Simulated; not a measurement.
# Quasiparticle gap of SiS2 (layers cut from the bulk crystal), part 2 of 3

Aim: the quasiparticle gap of SiS2 (layers cut from the bulk crystal), starting from PBEsol.

PBEsol, then G0W0 on it, plane waves, PAW. Known limits of the many-body steps: finite bands, screening cutoff and k mesh; no spin-orbit coupling in G0W0; screening cutoff under 40 eV in some runs; crude mesh.

So far: The structure; Relaxing the structure.

### 3. The PBEsol band structure

Levels along a band path and on the mesh show where this functional puts the band edges.

This step: DFT, PBEsol, plane waves, PAW; PAW set soft_1.

The cell differs from the one that the last finished run ended in (c 33.200 → 29.600 Å).

input.yaml reads:

```yaml
crystal:
  lattice:
    - [7.535105924, 0.0, 0.0]
    - [0.0, 5.7924279103, 0.0]
    - [0.0, 0.0, 29.6]
  atoms:
    - { symbol: S, position: [0.6343013665, 0.0065079248, 0.4462796745] }
    - { symbol: S, position: [0.8656986335, 0.5065079248, 0.4462796745] }
    - { symbol: S, position: [0.1152475118, 0.9884982875, 0.4544088449] }
    - { symbol: S, position: [0.3847524882, 0.4884982875, 0.4544088449] }
    - { symbol: Si, position: [0.864458159, 0.8471403205, 0.4739566367] }
    - { symbol: Si, position: [0.635541841, 0.3471403205, 0.4739566367] }
    - { symbol: Si, position: [0.364458159, 0.5241198995, 0.5260433633] }
    - { symbol: Si, position: [0.135541841, 0.0241198995, 0.5260433633] }
    - { symbol: S, position: [0.8847524882, 0.8827619325, 0.5455911551] }
    - { symbol: S, position: [0.6152475118, 0.3827619325, 0.5455911551] }
    - { symbol: S, position: [0.1343013665, 0.3647522952, 0.5537203255] }
    - { symbol: S, position: [0.3656986335, 0.8647522952, 0.5537203255] }
  periodic: [true, true, false]
kpoints:
  mp_grid: { grid: [2, 4, 1] }
  band_path:
    path: [[0, 0, 0], [0.5, 0, 0], [0.5, 0.5, 0], [0, 0.5, 0], [0, 0, 0]]
    npoints: 10
hamiltonian:
  xc: pbesol
  pseudopotentials: { kind: paw, paw: { folder: soft_1 }, xc_functional: pbe }
scf:
  occupations: { method: fermi_dirac, width: 0.02 }
  n_extra_bands: 8
output:
  eigenvalues: true
  forces: true
  stress: true
  write_density: true
  write_potential: true
  elf: true
  volumetric_format: npy
```

On the command line:

```console
dft run input.yaml --threads 4 --pin off --max-ram 17510MiB --backend cpu --events-out ev --progress --plain --runs-dir out
```

Numbers of over 12 decimals in the logs are rounded to 6 here.

The log of the run:

```text
[...]
Crystal: 12 atoms, lattice volume = 1291.938 Å³
Basis set: ecut = 420 eV, 25253 PW (Γ), exchange–correlation on 108×80×400 points (8 copies of the dense FFT grid, shifted against one another)
Bands: 40, of which v1, the nominal top of the filled ones, is band 32 counted from 1 (31 counted from 0)
Symmetry: 4 space group operations
[...]
k-points: 6 of 8
[...]
SCF iter   1: F=—  HF=-9574.836561 eV  |F-HF|=—  |Δ(HF+E_count)|=         —  Δρ=2.01e-2  dr2=5.61e0  ethr=3.10e-3  ⟨swp⟩=17.8  Hψ=2213  notcnv=0
[...]
SCF iter   9: F=-9572.980409 eV  HF=-9572.980409 eV  |F-HF|=4.64e-9  |Δ(HF+E_count)|=   4.30e-8  Δρ=8.82e-7  dr2=9.25e-9  ethr=1.56e-10  ⟨swp⟩=14.0  Hψ=2372  notcnv=0
SCF 1 converged in 9 iterations: F = -9572.980409 eV  dr2 = 9.25e-9
[...]
NSCF: frozen V_eff on 41 k-points
SCF converged after 9 iterations
Free energy (F): -9572.980409 eV
[...]
Internal energy: -9572.980409 eV  (E = F + TS)
E sigma→0 (E₀):  -9572.980409 eV
Fermi energy:    -4.858215 eV
[...]
--- Forces (eV/Å), atoms counted from 1 ---
  atom   1  S      0.00238386    -0.00036070    -0.03572752
  atom   2  S     -0.00238386    -0.00036070    -0.03572752
  atom   3  S     -0.00037987     0.00111990    -0.03126713
  atom   4  S      0.00037987     0.00111990    -0.03126713
  atom   5  Si    -0.00092063     0.00229083    -0.01991251
  atom   6  Si     0.00092063     0.00229083    -0.01991251
  atom   7  Si    -0.00092063    -0.00229083     0.01991251
  atom   8  Si     0.00092063    -0.00229083     0.01991251
  atom   9  S      0.00037987    -0.00111990     0.03126713
  atom  10  S     -0.00037987    -0.00111990     0.03126713
  atom  11  S      0.00238386     0.00036070     0.03572752
  atom  12  S     -0.00238386     0.00036070     0.03572752
  max |Σ_I F_I| component: 2.78e-17 eV/Å
--- 2D stress c σ (N/m, compression-positive) ---
        0.655723       0.000000       0.000000
        0.000000       0.666261       0.000000
        0.000000       0.000000       0.000000
  P = ½ c Tr σ = 0.6610 N/m
--- Band table (eV; the first three rows and the last of 6) ---
  k-point 0: bands = [... 28 lower, -6.7693, -6.7620, -6.6489, -6.4984, -3.1043, -2.8666, -2.3687, -2.1754, ... 4 higher]
  k-point 1: bands = [... 28 lower, -7.0422, -6.8686, -6.7642, -6.7378, -3.0131, -2.8023, -2.7350, -2.1305, ... 4 higher]
  k-point 2: bands = [... 28 lower, -6.7275, -6.7275, -6.6327, -6.6327, -3.2583, -3.2583, -2.6257, -2.6257, ... 4 higher]
  k-point 5: bands = [... 28 lower, -6.8503, -6.8503, -6.4904, -6.4904, -2.4493, -2.4493, -2.3256, -2.3256, ... 4 higher]
  ° read free of the cell's end (the report's vacuum.weakly_bound_levels)
```

It took 22 s on 4 threads of Intel Xeon 6975P-C (Granite Rapids), shared host; peak memory 2.1 GiB.

In the SCF lines HF is the Harris–Foulkes energy and dr2 the Hartree energy of the density residual, in eV; the loop may stop once dr2 is under the threshold and the program's other checks hold. Hψ counts applications of the Hamiltonian.

Numbers from this step:

| Quantity | Value |
| --- | --- |
| filled bands | 32 |
| gap | 3.161 eV |
| valence top at | k = (0.500, 0.350, 0.000) |
| conduction bottom at | k = (0.000, 0.450, 0.000) |
| least direct gap | 3.363 eV |
| cell height | 29.60 Å |
| thickness between outer atoms | 3.180 Å |
| ionisation potential (top face) | 6.429 eV |
| electron affinity (top face) | 3.268 eV |

Over mesh and path the gap is 3.161 eV, from k = (0.500, 0.350, 0.000) to k = (0.000, 0.450, 0.000). The least direct gap found is 3.363 eV, at k = (0.000, 0.450, 0.000). On the 2×4×1 mesh alone the same run gives 3.220 eV, so that mesh misses an edge of PBEsol: 3.220 − 3.161 = +0.059 eV.

The electronic bands at the labelled points (eV, zero at the top of the highest nominally filled band):

```tsv
point	band 29	band 30	band 31	band 32	band 33	band 34	band 35	band 36
Γ	-0.34	-0.33	-0.22	-0.07	3.32	3.56	4.06	4.25
halfway	-0.44	-0.40	-0.28	-0.25	3.48	3.92	4.23	4.35
X	-0.64	-0.64	-0.36	-0.36	3.85	3.85	4.40	4.40
halfway	-0.61	-0.61	-0.05	-0.05	3.89	3.89	4.03	4.03
S	-0.42	-0.42	-0.06	-0.06	3.98	3.98	4.10	4.10
halfway	-0.39	-0.39	-0.12	-0.12	3.46	3.46	3.89	3.89
Y	-0.30	-0.30	-0.20	-0.20	3.17	3.17	3.80	3.80
halfway	-0.61	-0.44	-0.34	-0.31	3.42	3.63	3.69	4.30
Γ	-0.34	-0.33	-0.22	-0.07	3.32	3.56	4.06	4.25
```

Valence density in the ca plane at fractional y = 0.007, with atoms of S and Si within 0.2 Å of it. It is the smooth field of the valence electrons, not physical close to the nuclei.

Values in units of 1e-1 e/Å³, 11 rows by 16 columns, each cell a mean:
```
0.0 0.0 0.0 0.0 0.0 0.0 0.2 2.3 3.6 3.1 7.8 2.8 0.1 0.0 0.0 0.0
0.0 0.0 0.0 0.0 0.0 0.0 0.3 1.8 2.7 3.0 7.9 3.2 0.2 0.0 0.0 0.0
0.0 0.0 0.0 0.0 0.0 0.1 1.1 6.2 4.7 1.5 2.6 1.1 0.1 0.0 0.0 0.0
0.0 0.0 0.0 0.0 0.0 0.1 3.0 8.6 7.1 0.7 0.4 0.2 0.0 0.0 0.0 0.0
0.0 0.0 0.0 0.0 0.0 0.1 2.5 9.2 6.5 0.6 0.4 0.3 0.0 0.0 0.0 0.0
0.0 0.0 0.0 0.0 0.0 0.0 0.6 3.2 1.8 0.5 1.9 1.4 0.1 0.0 0.0 0.0
0.0 0.0 0.0 0.0 0.0 0.0 0.1 0.4 0.3 0.9 5.2 3.7 0.3 0.0 0.0 0.0
0.0 0.0 0.0 0.0 0.0 0.0 0.1 0.9 0.9 1.7 5.8 3.2 0.3 0.0 0.0 0.0
0.0 0.0 0.0 0.0 0.0 0.0 0.7 6.0 6.0 3.3 4.2 1.5 0.1 0.0 0.0 0.0
0.0 0.0 0.0 0.0 0.0 0.0 1.3 8.2 9.2 4.3 2.4 1.0 0.1 0.0 0.0 0.0
0.0 0.0 0.0 0.0 0.0 0.0 0.8 7.4 8.0 3.7 5.0 1.3 0.1 0.0 0.0 0.0
```
Columns run along c (16.0 Å, from fractional 0.19 to 0.73 of the cell), rows up along a (7.5 Å). Atoms in or near the plane, at fractional coordinates: S at (0.45, 0.63), S at (0.45, 0.12), Si at (0.53, 0.14).

ELF in the ca plane at fractional y = 0.007, with atoms of S and Si within 0.2 Å of it. It is the smooth field of the valence electrons, not physical close to the nuclei.

Ten even steps from '0' (0.00) to '9' (0.92), each cell a mean:
```
00000000000000000024688742478886410000000000
00000000000000000001356534578998631000000000
00000000000000000001345435689999741000000000
00000000000000001345677644689999741000000000
00000000000000024688888742358887520000000000
00000000000000146899767751013443100000000000
00000000000000247999305862000000000000000000
00000000000000247999316873000000000000000000
00000000000000136899879962000111000000000000
00000000000000024689999840025665320000000000
00000000000000001356776410268998752100000000
00000000000000000001111000489999864100000000
00000000000000000000000001478888864100000000
00000000000000000012333111478877652100000000
00000000000000000257887543478875421000000000
00000000000000002589998876456753210000000000
00000000000000003689844898433442000000000000
00000000000000002689701798433331000000000000
00000000000000002479844776446752000000000000
00000000000000000257888753479864100000000000
```
Columns run along c (16.0 Å, from fractional 0.19 to 0.73 of the cell), rows up along a (7.5 Å). Atoms in or near the plane, at fractional coordinates: S at (0.45, 0.63), S at (0.45, 0.12), Si at (0.53, 0.14).

### 4. One-shot GW

G0W0 replaces the xc potential by a self-energy built once from the orbitals of the start. Levels are corrected in the window of bands that the input names, at points of the mesh.

This step: G0W0 on PBEsol, plane waves, PAW; PAW set soft_1.

input.yaml: that of step 3 with these lines changed.

```diff
@@ -20,6 +20,3 @@
 kpoints:
-  mp_grid: { grid: [2, 4, 1] }
-  band_path:
-    path: [[0, 0, 0], [0.5, 0, 0], [0.5, 0.5, 0], [0, 0.5, 0], [0, 0, 0]]
-    npoints: 10
+  mp_grid: { grid: [2, 2, 1] }
 hamiltonian:
@@ -28,11 +25,9 @@
 scf:
-  occupations: { method: fermi_dirac, width: 0.02 }
-  n_extra_bands: 8
-output:
-  eigenvalues: true
-  forces: true
-  stress: true
-  write_density: true
-  write_potential: true
-  elf: true
-  volumetric_format: npy
+  occupations: { method: fixed }
+  convergence: { dr2_threshold: 1.0e-10 }
+gw:
+  n_empty_bands: 1037
+  ecut_chi: 50.0
+  qp_bands: [v4, c4]
+  qp_kpoints: band_edges
+  screening: { model: contour_deformation }
```

The log of the run:

```text
[...]
Crystal: 12 atoms, lattice volume = 1291.938 Å³
Basis set: ecut = 420 eV, 25253 PW (Γ)
Bands: 44, of which v1, the nominal top of the filled ones, is band 32 counted from 1 (31 counted from 0)
Symmetry: 4 space group operations
[...]
k-points: 4
[...]
SCF iter   1: F=—  HF=-9574.801862 eV  |F-HF|=—  |Δ(HF+E_count)|=         —  Δρ=2.01e-2  dr2=5.63e0  ethr=3.10e-3  ⟨swp⟩=8.8  Hψ=1054  notcnv=0  defer=37
[...]
SCF iter  11: F=-9572.941465 eV  HF=-9572.941465 eV  |F-HF|=2.55e-11  |Δ(HF+E_count)|=  7.33e-10  Δρ=4.95e-8  dr2=2.76e-11  ethr=1.00e-12  ⟨swp⟩=28.2  Hψ=1661  notcnv=0
SCF 1 converged in 11 iterations: F = -9572.941465 eV  dr2 = 2.76e-11
[...]
G₀W₀ screening: q 1/4
[... further progress lines ...]
SCF converged after 11 iterations
Free energy (F): -9572.941465 eV
[...]
Internal energy: -9572.941465 eV  (E = F + TS)
E sigma→0 (E₀):  -9572.941465 eV
Fermi energy:    -6.487076 eV
[...]
--- Band table (eV) ---
  k-point 0: bands = [... 28 lower, -6.7666, -6.7602, -6.6458, -6.4938, -3.1033, -2.8643, -2.3670, -2.1745, ... 8 higher]
  k-point 1: bands = [... 28 lower, -6.7246, -6.7246, -6.6291, -6.6291, -3.2575, -3.2575, -2.6242, -2.6242, ... 8 higher]
  k-point 2: bands = [... 28 lower, -7.0611, -7.0611, -6.7900, -6.7900, -2.5768, -2.5768, -2.0316, -2.0316, ... 8 higher]
  k-point 3: bands = [... 28 lower, -6.8472, -6.8472, -6.4871, -6.4871, -2.4481, -2.4481, -2.3251, -2.3251, ... 8 higher]
  ° read free of the cell's end (the report's vacuum.weakly_bound_levels)
--- G₀W₀: contour deformation, 5 samples at zero and on the imaginary axis and 1 off it, 4 q-points, 1037 empty bands' worth ---
  eigenvalues of the whole cell's RPA ε∞ on this k-mesh (on a slab, of 1 + 4πα/V) = 1.1493, 1.7867, 1.9280; static W/v taken at q = 0 is 0.672462
  bands read: the sum over 1069 bands ends inside a degenerate multiplet in 3 slots, whose members it reads at an even weight; the widest, k=1: bands 1069 to 1070 (counted from 1) at 1/2 each
  gw.qp_kpoints: band_edges: 4 of 4 stored k-points solved, in 1 pass; an edge of the gap read off the rows below is read off those points alone
    ik  band        ε_KS         Σx   Σc(E_QP)       V_xc       Z   E_QP_lin       E_QP  E_QP is
     0    29     -6.7666   -17.7039     2.2866   -14.5178  0.7647    -7.6813    -7.6661  root
     0    30     -6.7602   -18.0313     2.2256   -14.9475  0.7670    -7.6315    -7.6183  root
     0    31     -6.6458   -18.2212     2.0746   -15.3724  0.7714    -7.4299    -7.4200  root
     0    32     -6.4938   -18.0416     2.2305   -14.9608  0.7666    -7.3569    -7.3441  root
     0    33     -3.1033    -6.9586    -3.2894   -11.4030  0.7984    -1.9278    -1.9483  root
     0    34     -2.8643    -7.8563    -3.2768   -12.3998  0.7943    -1.5716    -1.5976  root
     0    35     -2.3670    -8.7356    -3.5516   -13.6850  0.7891    -0.9343    -0.9692  root
     0    36     -2.1745    -8.4385    -3.5030   -13.2003  0.7991    -0.8891    -0.9157  root
     1    29     -6.7246   -17.8339     2.3089   -14.6336  0.7647    -7.6308    -7.6160  root
     1    30     -6.7246   -17.8339     2.3089   -14.6336  0.7647    -7.6308    -7.6160  root
     1    31     -6.6291   -17.9924     2.2530   -14.8777  0.7653    -7.5042    -7.4907  root
     1    32     -6.6291   -17.9924     2.2530   -14.8777  0.7653    -7.5042    -7.4907  root
     1    33     -3.2575    -7.4186    -3.3840   -12.0258  0.7973    -2.0112    -2.0343  root
     1    34     -3.2575    -7.4186    -3.3840   -12.0258  0.7973    -2.0112    -2.0343  root
     1    35     -2.6242    -8.4116    -3.3468   -13.0885  0.7919    -1.2640    -1.2942  root
     1    36     -2.6242    -8.4116    -3.3468   -13.0885  0.7919    -1.2640    -1.2942  root
     2    29     -7.0611   -17.6735     2.2579   -14.5404  0.7646    -7.9508    -7.9362  root
     2    30     -7.0611   -17.6735     2.2579   -14.5404  0.7646    -7.9508    -7.9362  root
     2    31     -6.7900   -17.5504     2.2752   -14.3782  0.7636    -7.7022    -7.6869  root
     2    32     -6.7900   -17.5504     2.2752   -14.3782  0.7636    -7.7022    -7.6869  root
     2    33     -2.5768    -7.6908    -3.4298   -12.3897  0.7920    -1.2801    -1.3076  root
     2    34     -2.5768    -7.6908    -3.4298   -12.3897  0.7920    -1.2801    -1.3076  root
     2    35     -2.0316    -8.7598    -3.5386   -13.6928  0.7855    -0.6004    -0.6372  root
     2    36     -2.0316    -8.7598    -3.5386   -13.6928  0.7855    -0.6004    -0.6372  root
     3    29     -6.8472   -17.8169     2.2689   -14.6716  0.7655    -7.7377    -7.7235  root
     3    30     -6.8472   -17.8169     2.2689   -14.6716  0.7655    -7.7377    -7.7235  root
     3    31     -6.4871   -17.9532     2.2548   -14.8279  0.7660    -7.3713    -7.3576  root
     3    32     -6.4871   -17.9532     2.2548   -14.8279  0.7660    -7.3713    -7.3576  root
     3    33     -2.4481    -8.0248    -3.3823   -12.7134  0.7926    -1.1121    -1.1419  root
     3    34     -2.4481    -8.0248    -3.3823   -12.7134  0.7926    -1.1121    -1.1419  root
     3    35     -2.3251    -8.0549    -3.6059   -13.0008  0.7894    -0.9530    -0.9851  root
     3    36     -2.3251    -8.0549    -3.6059   -13.0008  0.7894    -0.9530    -0.9851  root
```

Run time: 6.2 min. Hardware: 4 threads; peak memory 9.9 GiB.

Numbers from this step:

* bands summed: 1069
* plane waves in the screening matrix: 1061
* q-points in the mesh: 4
* G0W0 gap over the corrected points: 5.310 eV
* k of the valence top: 0, 0, 0
* k of the conduction bottom: 0, -0.5, 0
* starting gap on the mesh: 3.230 eV
* Z at the valence top: 0.7666
* Z at the conduction bottom: 0.7973
* least direct G0W0 gap over the corrected points: 5.396 eV

Over all 4 irreducible mesh points the G0W0 gap is 5.310 eV, from k = Γ to k = (0.000, -0.500, 0.000). The PBEsol gap of this run on the mesh is 3.230 eV. Other states bound it: the two that bound the G0W0 gap lie 3.236 eV apart in PBEsol, so state for state the correction is 5.310 − 3.236 = +2.074 eV, while gap against gap it is 5.310 − 3.230 = +2.080 eV. The start of this run differs from the step before in mesh (2×4×1 and 2×2×1).

Labels follow the order of the start: v1 is the top filled band, c1 the lowest empty one; levels that stay degenerate share a row, the window can cut a multiplet, doubted levels are not marked in this list, bands outside the window were not corrected, and the list may be a part of the corrected levels. Levels before and after the correction, in eV, zero at the valence-band top of each column:

```tsv
	conduction bottom	valence top
Kohn-Sham	3.23	0.00
G0W0	5.31	0.00
```

```tsv
	level	occupation	energy (eV)
Kohn-Sham	Γ v3	2	-0.273
Kohn-Sham	Γ v2	2	-0.159
Kohn-Sham	Γ v1	2	-0.007
Kohn-Sham	Γ c1	0	3.384
Kohn-Sham	Γ c2	0	3.623
Kohn-Sham	Γ c3	0	4.120
Kohn-Sham	(0 -0.5 0) v3	2	-0.238
Kohn-Sham	(0 -0.5 0) v2-v1	2	-0.142
Kohn-Sham	(0 -0.5 0) c1-c2	0	3.230
Kohn-Sham	(0 -0.5 0) c3	0	3.863
G0W0	Γ v3	2	-0.274
G0W0	Γ v2	2	-0.076
G0W0	Γ v1	2	0.000
G0W0	Γ c1	0	5.396
G0W0	Γ c2	0	5.746
G0W0	Γ c3	0	6.375
G0W0	(0 -0.5 0) v3	2	-0.272
G0W0	(0 -0.5 0) v2-v1	2	-0.147
G0W0	(0 -0.5 0) c1-c2	0	5.310
G0W0	(0 -0.5 0) c3	0	6.050
```

The parts of the quasiparticle energy for the two states that bound the G0W0 gap, in eV on the run's own scale (QP = start + Σx + Σc − Vxc, with Σc at the quasiparticle energy):

```tsv
edge	k	band	start	Σx	Σc	Vxc	Z	QP
valence top	Γ	32	−6.494	−18.042	2.231	−14.961	0.767	−7.344
conduction bottom	(0.000, -0.500, 0.000)	33	−3.257	−7.419	−3.384	−12.026	0.797	−2.034
```

[end of part 2 of 3]

[Paths, hosts, dates, memory and timing lines, banners, echoed tables and standing remarks are left out of the program output.]

[Logs are printed without paths, hosts, clocks, repeated set-up lines and the standing remarks that a program may print on its own settings, such as how far it seeks lower states.]

[Runs of the session that timed out or met a known fault of the program may be left out.]

[Cells called generated may have been cut or substituted from an entry of the Crystallography Open Database or the Materials Project.]

[Hosts, paths, dates, database ids (printed as entryN), source tags and the programs' standing remarks are cut or masked in the printed files.]
